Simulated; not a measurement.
## Ti (P6_3/mmc, 2 atoms in the cell): stress along the axis against strain, fitted and tested on a withheld row

System: Ti (P6_3/mmc, 2 atoms in the cell), 2 Ti in the cell. From the study “Ti (P6_3/mmc, 2 atoms in the cell) under uniaxial strain along c”.

Method: DFT LDA, scalar-relativistic, plane waves, PAW; PAW set soft_1. Settings shared by all rows: cutoff 420 eV. The PAW files were made for PBE; the program adapts parts of them to the functional of the run, but their partial waves stay those of PBE, an approximation that was not tested in this session. Only the zone centre was solved, so an instability at another wavevector cannot show here.

Stress is positive in compression; energies are extrapolated to zero smearing, and E0 is that at rest; the edges not held and the atoms are relaxed in each cell; all runs use 18×18×12 k points and Methfessel-Paxton smearing of 0.2 eV.

The table, with one value held back:

| strain (%) | stress along the axis (GPa) |
| --- | --- |
| -4 | 6.20 |
| -3 | 4.64 |
| -2 | 3.05 |
| -1 | 1.49 |
| 0 | -0.01 |
| 1 | ? |
| 2 | -2.87 |
| 3 | -4.19 |
| 4 | -5.40 |

Q: Choose a law, fit it, and give the withheld stress along the axis (strain = 1 %).

**Law.** Hooke's law makes the stress proportional to the strain at first, and higher-order elasticity bends the line, so a cubic is fitted; stress is positive in compression. In symbols, σ = c0 + c1 x + c2 x² + c3 x³, x in %, with stress along the axis in GPa.

**Fit.** Least squares on 8 rows gives c0 = -0.014942, c1 = -1.4923, c2 = 0.026099 and c3 = 0.0025984.

| strain (%) | computed | fit | computed − fit |
| --- | --- | --- | --- |
| -4 | 6.20 | 6.206 | -0.006 |
| -3 | 4.64 | 4.627 | 0.013 |
| -2 | 3.05 | 3.053 | -0.003 |
| -1 | 1.49 | 1.501 | -0.011 |
| 0 | -0.01 | -0.015 | 0.005 |
| 2 | -2.87 | -2.874 | 0.004 |
| 3 | -4.19 | -4.187 | -0.003 |
| 4 | -5.40 | -5.400 | 0.000 |

The slope at zero strain gives a Young’s modulus of −100 c1 = 149 GPa along c.

**Prediction.** At strain = 1 % the law predicts -1.479 GPa. The computed value is -1.46 GPa, 0.019 above the prediction (1.3 % of it). The row lies between fitted rows, so this is an interpolation. The miss is 2.7 times the rms residual of the fit, 0.007.

Measured cost of this study's runs, whether or not they are used above (LDA, Ti, 2 atoms, cutoff 420 eV), all on 4 threads of Intel Xeon at 2.50GHz (Skylake/Cascade Lake), shared host:

| run | k-mesh | runs | wall time |
| --- | --- | --- | --- |
| cell relaxation | 9×9×4 | 1 | 6.7 s |
| cell relaxation | 18×18×10 | 1 | 19 s |
| cell relaxation | 18×18×12 | 9 | 18 to 50 s each |
| DFPT phonons | 18×18×12 | 9 | 52 to 79 s each |

[Hosts, paths, dates, database ids (printed as entryN), source tags and the programs' standing remarks are cut or masked in the printed files.]
